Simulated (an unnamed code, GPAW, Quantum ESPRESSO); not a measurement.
# ZrO2: valence-band photoemission, part 2 of 3

Wanted: projected DOS of ZrO2, weighted into photoemission and X-ray emission spectra, at several levels of theory.

unnamed code, Quantum ESPRESSO 7.5 and GPAW 26.7.0; DFT, LDA, plane-wave PAW, default files, scalar-relativistic (the session's first sound run).

So far. Step 2 (The base run): At this lattice the functional leaves a pressure of -6.7 GPa, which narrows the bands against the functional's own equilibrium.

The database entry behind the starting cell differs from later determinations by our own check (about 0.5 % short), so it need not match the best structure at ambient conditions.

## 3. With PBEsol

This step: DFT, PBEsol, plane-wave PAW, default files, scalar-relativistic (unnamed code).

The run is repeated with PBEsol on the same cell, to see how much the levels hang on the functional.

File input.yaml:

```yaml
crystal:
  lattice:
    - [0.0, 2.535, 2.535]
    - [2.535, 0.0, 2.535]
    - [2.535, 2.535, 0.0]
  atoms:
    - { symbol: Zr, position: [0.0, 0.0, 0.0] }
    - { symbol: O, position: [0.75, 0.75, 0.75] }
    - { symbol: O, position: [0.25, 0.25, 0.25] }
kpoints:
  mp_grid: { grid: [10, 10, 10] }
  band_path:
    path:
      - [[0.0, 0.0, 0.0], [0.5, 0.0, 0.5], [0.625, 0.25, 0.625]]
      - [[0.375, 0.375, 0.75], [0.0, 0.0, 0.0], [0.5, 0.5, 0.5], [0.5, 0.25, 0.75], [0.5, 0.0, 0.5]]
    npoints: 15
scf:
  occupations: { method: fermi_dirac, width: 0.02 }
  n_extra_bands: 10
hamiltonian:
  xc: pbesol
  pseudopotentials: { kind: paw }
output:
  forces: true
  stress: true
  dos:
    projected: true
    de: 0.05
    e_range: [-30, 12]
    nscf_kmesh: { grid: [16, 16, 16] }
  fatbands: true
```

Started as:

```sh
dft run input.yaml --threads 2 --pin off --max-ram 6144MiB --backend cpu --events-out ev --progress --plain --runs-dir out
```

Run time: 3.8 s. Hardware: 2 threads of Arm Neoverse V1, shared host; peak memory 0.31 GiB.

Numbers from this step:

| Quantity | Value |
| --- | --- |
| free energy | -5255.6279 eV |
| Fermi energy | 13.87 eV |
| pressure | -0.8894 GPa |
| gap on the k-mesh | 3.319 eV |
| gap on the path | 3.319 eV |
| least direct gap on the path | 3.751 eV |

The electronic bands at the labelled points (eV, zero at the valence-band maximum; v1 is the highest filled band, c1 the lowest empty one):

```
          point     v4     v3     v2     v1    c1    c2    c3
              Γ  -5.35  -0.54  -0.54  -0.54  3.32  3.32  6.46
0.47 of the way  -3.58  -3.35  -0.55  -0.55  3.89  4.18  8.13
              X  -3.20  -1.54  -1.54   0.00  3.75  4.76  5.93
0.47 of the way  -3.19  -1.71  -1.46  -0.06  3.87  4.76  5.98
              U  -3.13  -2.26  -1.23  -0.34  4.00  4.76  6.26
      jump to K  -3.13  -2.26  -1.23  -0.34  4.00  4.76  6.26
0.47 of the way  -2.92  -2.65  -2.29  -0.50  3.81  4.57  6.84
              Γ  -5.35  -0.54  -0.54  -0.54  3.32  3.32  6.46
0.53 of the way  -3.76  -1.77  -1.39  -1.39  4.08  4.08  6.70
              L  -2.59  -2.52  -1.67  -1.67  3.99  3.99  6.19
0.53 of the way  -3.34  -2.11  -1.22  -1.11  4.13  4.43  6.26
              W  -2.42  -2.42  -1.41  -0.21  4.43  4.59  6.38
0.53 of the way  -3.01  -1.78  -1.48  -0.09  4.00  4.74  6.02
              X  -3.20  -1.54  -1.54   0.00  3.75  4.76  5.93
```

Of the projections kept (Zr s, Zr d, O s, O p, not projected), the largest for each band there; the rest of the weight can lie on other orbitals:

```
point        v4        v3        v2        v1         c1         c2         c3
    Γ  O p 0.64  O p 0.98  O p 0.98  O p 0.98  Zr d 0.99  Zr d 0.99  Zr s 0.58
    X  O p 0.95  O p 0.76  O p 0.76  O p 0.99  Zr d 0.69  Zr d 1.00  Zr d 0.76
    U  O p 0.88  O p 0.73  O p 0.87  O p 0.96  Zr d 0.74  Zr d 0.92  Zr d 0.73
    K  O p 0.88  O p 0.73  O p 0.87  O p 0.96  Zr d 0.74  Zr d 0.92  Zr d 0.73
    Γ  O p 0.64  O p 0.98  O p 0.98  O p 0.98  Zr d 0.99  Zr d 0.99  Zr s 0.58
    L  O p 0.93  O p 0.85  O p 0.96  O p 0.96  Zr d 0.98  Zr d 0.98  Zr d 0.77
```

The DOS has structure finer than the step of the table below, so its rows give means over 1 eV, whole bins alone (the curve runs from -28.0 to 13.6 eV). Peaks (eV: height): total -26.4: 8.00, -25.9: 16.6, -16.2: 6.07, 4.1: 6.18; O 2p -4.8: 2.95, -4.1: 2.48, -1.2: 4.33, -0.8: 2.90; Zr 4d -4.8: 1.20, 4.0: 5.34, 6.3: 2.83, 7.6: 1.93; Zr 5s -26.3: 0.0984, -17.1: 0.213, 7.1: 0.207, 9.8: 0.239; Zr 5p -16.6: 0.159, -16.2: 0.352, -4.8: 0.0715.

The DOS by E, zero at the valence-band maximum; means over each step; values in states/eV/cell:

```
E (eV)   total     O 2p    Zr 4d    Zr 5s    Zr 5p     O 2s   Zr 4p
   -27   0.107  0.00135   5.5e-4   5.5e-4        0  0.00773  0.0972
   -26    5.89    0.129   0.0282   0.0287        0    0.120    5.59
   -25       0        0        0        0        0        0       0
   -24       0        0        0        0        0        0       0
   -23       0        0        0        0        0        0       0
   -22       0        0        0        0        0        0       0
   -21       0        0        0        0        0        0       0
   -20       0        0        0        0        0        0       0
   -19       0        0        0        0        0        0       0
   -18   0.136   4.6e-4   8.0e-4   0.0445  0.00451   0.0856       0
   -17    1.78  0.00864    0.224    0.148   0.0686     1.33       0
   -16    2.08  0.00649    0.174   0.0243    0.107     1.76       0
   -15  3.9e-5        0        0        0        0   3.8e-5       0
   -14       0        0        0        0        0        0       0
   -13       0        0        0        0        0        0       0
   -12       0        0        0        0        0        0       0
   -11       0        0        0        0        0        0       0
   -10       0        0        0        0        0        0       0
    -9       0        0        0        0        0        0       0
    -8       0        0        0        0        0        0       0
    -7       0        0        0        0        0        0       0
    -6   0.162    0.105   0.0430   0.0120   8.7e-4   7.7e-4       0
    -5    2.16     1.47    0.611   0.0382   0.0279  0.00689       0
    -4    2.31     1.76    0.442   0.0546   0.0236   0.0214       0
    -3    1.78     1.45    0.209   0.0509   0.0192   0.0345       0
    -2    2.15     1.83    0.217   0.0215   0.0227   0.0292       0
    -1    3.13     2.81    0.227   0.0158   0.0247   0.0184       0
     0   0.315    0.304  0.00586   3.7e-5   6.3e-4  0.00173       0
     1       0        0        0        0        0        0       0
     2       0        0        0        0        0        0       0
     3  0.0232   4.9e-4   0.0226   9.3e-6   3.2e-6   5.4e-6       0
     4    3.15    0.364     2.71   0.0239  0.00201   0.0151       0
     5   0.829   0.0701    0.750  0.00271   5.4e-4   9.1e-4       0
     6    1.10   0.0603    0.794   0.0121  0.00225    0.172       0
     7    2.03    0.316     1.26    0.103  0.00465    0.196       0
     8    2.23    0.598     1.47   0.0225   6.7e-4   0.0392       0
     9    1.00    0.280    0.521   0.0933   5.6e-4   0.0244       0
    10   0.702   0.0851   0.0960    0.220   6.7e-4   0.0173       0
    11   0.553   0.0254   0.0225    0.111   2.5e-4  0.00367       0
    12   0.330  0.00437  0.00229   0.0320   8.4e-5   8.4e-4       0
    13   0.127  0.00357  0.00296   0.0208   1.6e-4  0.00544       0
```

The two runs compared:

```
                         quantity  this run  base run  difference
             gap on the path (eV)    3.3194    3.2792      0.0402
least direct gap on the path (eV)    3.7505    3.7009      0.0496
           gap on the k-mesh (eV)    3.3194    3.2792      0.0402
```

The two runs differ clearly in the least direct gap on the path: 3.75 eV against 3.70 eV.

At this level the gap is 3.32 eV on the path.

## 4. The same cell in Quantum ESPRESSO

This step: DFT, LDA, plane waves, ultrasoft GBRV pseudopotentials, scalar-relativistic (Quantum ESPRESSO 7.5).

The main run's cell is run in Quantum ESPRESSO, with other potentials, to see which digits hang on the program.

File scf.in:

```
&control
  calculation = 'scf'
  prefix = 'pes'
  outdir = './tmp'
  pseudo_dir = './pp'
  tprnfor = .true.
  tstress = .true.
/
&system
  ibrav = 0
  nat = 3
  ntyp = 2
  ecutwfc = 40.0
  ecutrho = 200.0
  occupations = 'smearing'
  nbnd = 22
  smearing = 'fd'
  degauss = 0.00147
/
&electrons
  conv_thr = 3e-09
  mixing_beta = 0.5
  electron_maxstep = 120
/
ATOMIC_SPECIES
Zr 91.2240 zr_lda_v1.uspp.F.UPF
O 15.9990 o_lda_v1.2.uspp.F.UPF
CELL_PARAMETERS angstrom
 0.000000000 2.535000000 2.535000000
 2.535000000 0.000000000 2.535000000
 2.535000000 2.535000000 0.000000000
ATOMIC_POSITIONS crystal
Zr 0.000000000 0.000000000 0.000000000
O 0.750000000 0.750000000 0.750000000
O 0.250000000 0.250000000 0.250000000
K_POINTS automatic
10 10 10 0 0 0
```

Started as:

```sh
OMP_NUM_THREADS=1 mpirun -n 2 pw.x -nk 2 -in scf.in > scf.out
```

This step gave:

| Item | Value |
| --- | --- |
| free energy | -2236.2034 eV |
| Fermi energy | 13.23 eV |
| pressure | -6.262 GPa |
| gap on the k-mesh | 3.284 eV |

At this level the gap is 3.28 eV on the k-mesh of the self-consistent run, which can miss the band edges.

## 5. Quantum ESPRESSO: denser mesh

The levels for the density of states are solved on the fixed potential, without another SCF cycle.

nscf.in, as its differences from scf.in of step 4:

```diff
@@ -1,3 +1,3 @@
 &control
-  calculation = 'scf'
+  calculation = 'nscf'
   prefix = 'pes'
@@ -5,4 +5,3 @@
   pseudo_dir = './pp'
-  tprnfor = .true.
-  tstress = .true.
+  verbosity = 'high'
 /
@@ -23,2 +22,3 @@
   electron_maxstep = 120
+  diago_full_acc = .true.
 /
@@ -36,2 +36,2 @@
 K_POINTS automatic
-10 10 10 0 0 0
+14 14 14 0 0 0
```

Started as:

```sh
OMP_NUM_THREADS=1 mpirun -n 2 pw.x -nk 2 -in nscf.in > nscf.out
```

This step gave:

* Fermi energy: 13.05 eV

## 6. Projected DOS and spectra

projwfc.x splits the states by atom and shell, which the spectra need, since each shell has its own cross section.

File projwfc.in:

```
&projwfc
  prefix = 'pes'
  outdir = './tmp'
  filpdos = 'pes'
  ngauss = 0
  degauss = 0.00735
  DeltaE = 0.05
  Emin = -16.95
  Emax = 25.05
/
```

Started as:

```sh
OMP_NUM_THREADS=1 mpirun -n 2 projwfc.x -nk 2 -in projwfc.in > projwfc.out
```

Numbers from this step:

```yaml
gap_from_the_dos_mesh: 3.284 eV
share_of_occupied_states_in_no_projected_shell: 0.002 of the occupied states in the window
```

## 7. Quantum ESPRESSO: bands

The bands are solved at chosen points on the fixed potential.

bands.in, as its differences from nscf.in of step 5:

```diff
@@ -1,3 +1,3 @@
 &control
-  calculation = 'nscf'
+  calculation = 'bands'
   prefix = 'pes'
@@ -35,3 +35,12 @@
 O 0.250000000 0.250000000 0.250000000
-K_POINTS automatic
-14 14 14 0 0 0
+K_POINTS crystal
+92
+ 0.00000000 0.00000000 0.00000000 1
+ 0.03333333 0.00000000 0.03333333 1
+ 0.06666667 0.00000000 0.06666667 1
+ 0.10000000 0.00000000 0.10000000 1
+ 0.13333333 0.00000000 0.13333333 1
+ 0.16666667 0.00000000 0.16666667 1
+ ! [... 84 more points ...]
+ 0.50000000 0.01666667 0.51666667 1
+ 0.50000000 0.00000000 0.50000000 1
```

Started as:

```sh
OMP_NUM_THREADS=1 mpirun -n 2 pw.x -nk 2 -in bands.in > bands.out
```

This step gave:

- gap on the path: 3.284 eV
- least direct gap on the path: 3.704 eV

Electronic bands along the path, in eV, zero at the valence-band maximum; v1 is the highest filled band, c1 the lowest empty one:

```
          point     v4     v3     v2     v1    c1    c2    c3
              Γ  -5.35  -0.55  -0.55  -0.55  3.28  3.28  6.47
0.47 of the way  -3.59  -3.33  -0.55  -0.55  3.86  4.14  8.14
              X  -3.20  -1.54  -1.54   0.00  3.70  4.73  5.99
0.47 of the way  -3.19  -1.71  -1.46  -0.06  3.83  4.73  6.04
              U  -3.14  -2.26  -1.23  -0.34  3.97  4.74  6.30
      jump to K  -3.14  -2.26  -1.23  -0.34  3.97  4.74  6.30
0.47 of the way  -2.91  -2.65  -2.31  -0.49  3.77  4.54  6.85
              Γ  -5.35  -0.55  -0.55  -0.55  3.28  3.28  6.47
0.53 of the way  -3.75  -1.76  -1.40  -1.40  4.05  4.05  6.71
              L  -2.59  -2.52  -1.67  -1.67  3.96  3.96  6.25
0.53 of the way  -3.34  -2.11  -1.21  -1.11  4.10  4.40  6.30
              W  -2.42  -2.42  -1.40  -0.21  4.40  4.56  6.42
0.53 of the way  -3.01  -1.78  -1.48  -0.09  3.96  4.71  6.07
              X  -3.20  -1.54  -1.54   0.00  3.70  4.73  5.99
```

At this level the gap is 3.28 eV on the path.

On this path the gap is indirect, 3.28 eV, with the valence top at X and the conduction bottom at Γ. The least direct gap is 3.70 eV.

## 8. GPAW, plane waves

This step: DFT, LDA, PAW datasets of GPAW, plane waves, scalar-relativistic (GPAW 26.7.0).

GPAW, with its own PAW datasets and plane waves, is a further check on the main run's cell.

File run.py:

```python
import json
import numpy as np
from ase import Atoms
from ase.parallel import paropen
from gpaw import GPAW, PW, FermiDirac, Mixer, MixerDif, setup_paths

atoms = Atoms(['Zr', 'O', 'O'],
              cell=[[0.0, 2.535, 2.535], [2.535, 0.0, 2.535], [2.535, 2.535, 0.0]],
              scaled_positions=[[0.0, 0.0, 0.0], [0.75, 0.75, 0.75], [0.25, 0.25, 0.25]],
              pbc=(True, True, True))
params = dict(mode=PW(500),
              xc='LDA',
              kpts={'size': (10, 10, 10), 'gamma': True},
              occupations=FermiDirac(0.02),
              nbands=-10,
              maxiter=200,
              txt='gs.txt')
atoms.calc = calc = GPAW(**params)
atoms.get_potential_energy()
ef = calc.get_fermi_level()
nk, ns = len(calc.get_ibz_k_points()), calc.get_number_of_spins()
out = dict(free=atoms.get_potential_energy(force_consistent=True), ef=ef, nel=calc.get_number_of_electrons(), cell=atoms.cell[:], frac=atoms.get_scaled_positions(wrap=False),
           eig=[[calc.get_eigenvalues(k, s) for k in range(nk)] for s in range(ns)], forces=atoms.get_forces(apply_constraint=False))
dense = calc.fixed_density(kpts={'size': (14, 14, 14), 'gamma': True}, txt='dos.txt')
out['eig_dense'] = [[dense.get_eigenvalues(k, s) for k in range(len(dense.get_ibz_k_points()))] for s in range(ns)]
dos = dense.dos(shift_fermi_level=False)
e = ef + np.arange(-30, 12, 0.05)
out['e'], out['dos'] = e - ef, dos.raw_dos(e, width=0.1)
kpts = [[0.0, 0.0, 0.0], [0.033333, 0.0, 0.033333], [0.066667, 0.0, 0.066667], [0.1, 0.0, 0.1], ..., [0.5, 0.0, 0.5]]  # list cut here
bands = calc.fixed_density(kpts=kpts, symmetry='off', txt='bands.txt', convergence={'bands': -2})
out['band_e'] = [[bands.get_eigenvalues(k, s) for k in range(len(kpts))] for s in range(ns)]
with paropen('out.json', 'w') as f:
    json.dump(out, f, default=lambda a: a.tolist())
```

Started as:

```sh
OMP_NUM_THREADS=1 mpirun -n 2 gpaw python run.py > run.log
```

Numbers from this step:

| Property | Result |
| --- | --- |
| free energy | -30.00 eV |
| Fermi energy | 8.599 eV |
| gap on the path | 3.245 eV |
| least direct gap on the path | 3.673 eV |
| gap from the DOS mesh | 3.245 eV |

The electronic bands at the labelled points (eV, zero at the valence-band maximum; v1 is the highest filled band, c1 the lowest empty one):

```
          point     v4     v3     v2     v1    c1    c2    c3
              Γ  -5.38  -0.60  -0.60  -0.60  3.25  3.25  6.41
0.47 of the way  -3.62  -3.36  -0.59  -0.59  3.82  4.11  8.10
              X  -3.20  -1.57  -1.57   0.00  3.67  4.70  5.93
0.47 of the way  -3.21  -1.74  -1.49  -0.08  3.80  4.70  5.97
              U  -3.15  -2.29  -1.26  -0.36  3.94  4.71  6.24
      jump to K  -3.15  -2.29  -1.26  -0.36  3.94  4.71  6.24
0.47 of the way  -2.94  -2.68  -2.33  -0.53  3.74  4.51  6.80
              Γ  -5.38  -0.60  -0.60  -0.60  3.25  3.25  6.41
0.53 of the way  -3.78  -1.79  -1.43  -1.43  4.01  4.01  6.67
              L  -2.62  -2.55  -1.70  -1.70  3.92  3.92  6.19
0.53 of the way  -3.37  -2.14  -1.25  -1.14  4.07  4.36  6.25
              W  -2.46  -2.46  -1.44  -0.25  4.37  4.53  6.37
0.53 of the way  -3.02  -1.82  -1.51  -0.11  3.93  4.68  6.01
              X  -3.20  -1.57  -1.57   0.00  3.67  4.70  5.93
```

The DOS has structure finer than the step of the table below, so its rows give means over 1 eV, whole bins alone (the curve runs from -19.2 to 7.93 eV). Peaks (eV: height): -16.5: 3.67, -16.1: 5.12, -4.8: 4.26, -1.3: 4.30, 4.0: 5.44, 6.3: 3.42, 7.5: 2.84.

The DOS by E, zero at the valence-band maximum; means over each step:

```
E (eV)  DOS (states/eV/cell)
   -18                0.0960
   -17                  1.29
   -16                  2.59
   -15                0.0194
   -14                     0
   -13                     0
   -12                     0
   -11                     0
   -10                     0
    -9                     0
    -8                     0
    -7                     0
    -6                 0.188
    -5                  2.17
    -4                  2.36
    -3                  1.77
    -2                  2.15
    -1                  3.04
     0                 0.324
     1                     0
     2                     0
     3                0.0504
     4                  3.32
     5                 0.631
     6                  1.13
     7                  2.09
```

[end of part 2 of 3]

[Logs are printed without paths, hosts, clocks, repeated set-up lines and the standing remarks that a program may print on its own settings, such as how far it seeks lower states.]

[Hosts, paths, dates, database ids (printed as entryN), source tags and the programs' standing remarks are cut or masked in the printed files.]

[Maps of the electrostatic potential energy from the unnamed code leave out the sawtooth potential of an applied field or a dipole correction, so their vacuum need not be flat; work functions include it.]

[Peak lists hold at most the 14 tallest peaks of each spectrum; further lines can be left out.]
